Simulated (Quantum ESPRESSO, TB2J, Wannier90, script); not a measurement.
# TB2J couplings of NiI2 against self-consistent energies, part 2 of 2

How well do couplings taken about one state of NiI2 predict the energy of another order?

Quantum ESPRESSO, Wannier90 and TB2J; PBE, plane waves, collinear spins.

So far. Step 2 (Collinear state): The run ends ferromagnetic, in the typed pattern. Step 5 (Another try): Every frozen state needs a function of its own, and at some k-point this window holds more states than there are functions. The top of the frozen window has to come down.

The database entry behind the starting cell differs from later determinations by our own check (an axis about 0.9 % short against later determinations), so it need not match the best structure at ambient conditions.

## Step 8: Couplings by TB2J, mesh 7×7×7

TB2J builds Green's functions from the two spin models and rotates the on-site exchange splitting of each magnetic atom.

On the command line:

```bash
$ OMP_NUM_THREADS=1 wann2J.py --posfile POSCAR --efermi 6.6768 --kmesh 7 7 7 --elements Ni --prefix_up w_up --prefix_down w_dn --emin -14.9 --nz 60 --rcut 8 --np 1 --output_path TB2J_results > tb2j.out
```

Numbers of over 12 decimals in the logs are rounded to 6 here.

The log of the run:

```text
TB2J version 0.9.22
Copyright (C) 2018-2026  TB2J group.
This software is distributed with the 2-Clause BSD License, without any warranty. For more details, see the LICENSE file delivered with this software.
Reading atomic structure from file ./POSCAR.
Reading Wannier90 hamiltonian: spin up.
Reading Wannier90 hamiltonian: spin down.
Starting to calculate exchange.
Using CPU for calculation.
starting to prepare eigenvalues and eigenvectors for 343 k-points...
Finished preparing eigenvalues and eigenvectors.
starting to prepare eigenvalues and eigenvectors for 343 k-points...
Finished preparing eigenvalues and eigenvectors.
A gap is found at -14.273719, set emin to it.
Green's function Calculation started.
All calculation finished. The results are in TB2J_results directory.
```

On 1 MPI rank of Intel Xeon Platinum 8488C (Sapphire Rapids), shared host.

The first shells (meV; mean, least and largest); the sums below use all pairs:

```tsv
pair	distance (Å)	pairs	mean	least	largest
Ni-Ni	3.892	6	-0.0670	-0.0732	-0.0547
Ni-Ni	6.741	6	-0.00657	-0.0069	-0.0059
Ni-Ni	6.920	6	-0.0481	-0.0515	-0.0414
Ni-Ni	7.784	6	-1.54	-1.78	-1.42
```

A run on the coarser mesh 5×5×5 gave 0.240 meV for the first shell, so the couplings aren't converged in the mesh.

## Step 9: Order with parallel moments +

Each order is converged on its own, with no rigid moments, to test what the couplings predict.

The input, order.in:

```
&control
  calculation = 'scf', prefix = 'w', outdir = './tmp', pseudo_dir = './pseudo'
/
&system
  ibrav = 0, nat = 3, ntyp = 2
  ecutwfc = 83
  occupations = 'smearing', smearing = 'fd', degauss = 0.003675
  nspin = 2
  starting_magnetization(1) = 0.167
/
&electrons
  conv_thr = 1e-07, mixing_beta = 0.25, mixing_mode = 'local-TF', electron_maxstep = 100
/
CELL_PARAMETERS angstrom
 1.94600000 1.12352362 6.54466667
 -1.94600000 1.12352362 6.54466667
 0.00000000 -2.24704725 6.54466667
ATOMIC_SPECIES
 Ni 1.0 Ni.upf
 I 1.0 I.upf
ATOMIC_POSITIONS crystal
 Ni 0.00000000 0.00000000 0.00000000
 I 0.25000000 0.25000000 0.25000000
 I 0.75000000 0.75000000 0.75000000
K_POINTS automatic
 9 9 9 0 0 0
```

On the command line:

```bash
$ OMP_NUM_THREADS=1 mpirun -n 4 pw.x -nk 4 -in order.in > order.out
```

The log of the run:

```text
[excerpt: banner, timings and solver notes left out]
[banner, memory and clock lines left out]
     bravais-lattice index     =            0
     lattice parameter (alat)  =      13.0763  a.u.
     unit-cell volume          =     579.3759 (a.u.)^3
     number of atoms/cell      =            3
     number of atomic types    =            2
     number of electrons       =        32.00
[...]
xc contribution           =     -58.75782813 Ry
     ewald contribution        =    -164.98006614 Ry
     total magnetization       =     1.97 Bohr mag/cell
     absolute magnetization    =     2.04 Bohr mag/cell
     convergence has been achieved in  11 iterations
     XML data file, charge density, pseudopotentials, collected wavefunctions
                                        0.00s GPU  (    1762 calls)
                                        0.00s GPU  (    1762 calls)
[key lines of the parts left out:]
!    total energy              =    -387.34409784 Ry
the Fermi energy is     6.6514 ev
```

Elapsed: 3.3 min, on 4 MPI ranks; 13 min of CPU time.

The typed signs were kept, and the largest moment is 1.28 μB.

## Step 10: Order antiferro q=(0,0,1/2) +−

The next order is run with the same settings on a mesh of roughly like spacing.

The input, order.in:

```
&control
  calculation = 'scf', prefix = 'w', outdir = './tmp', pseudo_dir = './pseudo'
/
&system
  ibrav = 0, nat = 6, ntyp = 3
  ecutwfc = 83
  occupations = 'smearing', smearing = 'fd', degauss = 0.003675
  nspin = 2
  starting_magnetization(1) = 0.167
  starting_magnetization(2) = -0.167
/
&electrons
  conv_thr = 1e-07, mixing_beta = 0.25, mixing_mode = 'local-TF', electron_maxstep = 100
/
CELL_PARAMETERS angstrom
 1.94600000 1.12352362 6.54466667
 -1.94600000 1.12352362 6.54466667
 0.00000000 -4.49409450 13.08933333
ATOMIC_SPECIES
 Ni1 1.0 Ni.upf
 Ni2 1.0 Ni.upf
 I 1.0 I.upf
ATOMIC_POSITIONS crystal
 Ni1 0.00000000 0.00000000 0.00000000
 Ni2 0.00000000 0.00000000 0.50000000
 I 0.25000000 0.25000000 0.12500000
 I 0.25000000 0.25000000 0.62500000
 I 0.75000000 0.75000000 0.37500000
 I 0.75000000 0.75000000 0.87500000
K_POINTS automatic
 9 9 5 0 0 0
```

The log of the run:

```text
[excerpt: banner, timings and solver notes left out]
[banner, memory and clock lines left out]
     bravais-lattice index     =            0
     lattice parameter (alat)  =      13.0763  a.u.
     unit-cell volume          =    1158.7518 (a.u.)^3
     number of atoms/cell      =            6
     number of atomic types    =            3
     number of electrons       =        64.00
[...]
xc contribution           =    -117.50474438 Ry
     ewald contribution        =    -329.96013234 Ry
     total magnetization       =    -0.00 Bohr mag/cell
     absolute magnetization    =     3.37 Bohr mag/cell
     convergence has been achieved in  11 iterations
     XML data file, charge density, pseudopotentials, collected wavefunctions
                                        0.00s GPU  (    2582 calls)
                                        0.00s GPU  (    2582 calls)
[key lines of the parts left out:]
!    total energy              =    -774.68964743 Ry
the Fermi energy is     6.7102 ev
```

Wall time 33 min (4 MPI ranks).

The typed signs were kept, and the largest moment is 1.25 μB.

## Step 11: The test

With E = −Σ J e·e over ordered pairs, the couplings give each order's energy by summing J times the product of the signs. Wavevectors q are fractions of the reciprocal vectors of the primitive cell. Both columns are counted from the first order, in meV a magnetic atom.

```tsv
order	largest moment (μB)	self-consistent	from the couplings
ferro +	1.28	0.0	0.0
antiferro q=(0,0,1/2) +−	1.25	-9.9	-11.0
```

## Step 12: Summary of results

| Quantity | Value |
| --- | --- |
| energy of antiferro q=(0,0,1/2) +− above the first order | -9.9 meV self-consistent, -11.0 meV from the couplings |

What this shows: For antiferro q=(0,0,1/2) +− the couplings predict -11.0 meV and the self-consistent runs give -9.9 meV, a ratio of 1.11. Of the orders run, antiferro q=(0,0,1/2) +− lies lowest. The couplings aren't converged in the mesh, so the ratios are rough. Bonds that symmetry makes equal differ by up to 20 % of the largest coupling, so the Wannier model or TB2J's handling of it breaks the symmetry, and the couplings are unreliable; the predicted energies can change with the choice among symmetry-equal directions of an order. The couplings reach to 7.9 Å, describe small rotations about one state, and rest on the on-site splitting alone; TB2J also has known faults with misplaced Wannier centres. Other orders than these were not tried.

[Logs and program files are shortened in this print: banners, set-up blocks, solver, clock and traceback lines can be left out without a mark of their own.]

[Logs are printed without paths, hosts, clocks, repeated set-up lines and the standing remarks that a program may print on its own settings, such as how far it seeks lower states.]

[Hosts, paths, dates, database ids (printed as entryN), source tags and the programs' standing remarks are cut or masked in the printed files.]

[Where a cell is said to come from a database of computed structures, the database is the Materials Project.]

[Lattice constants of own cells that a recipe calls measured were typed without a cited source.]

[This study's Quantum ESPRESSO runs used version 7.5.]
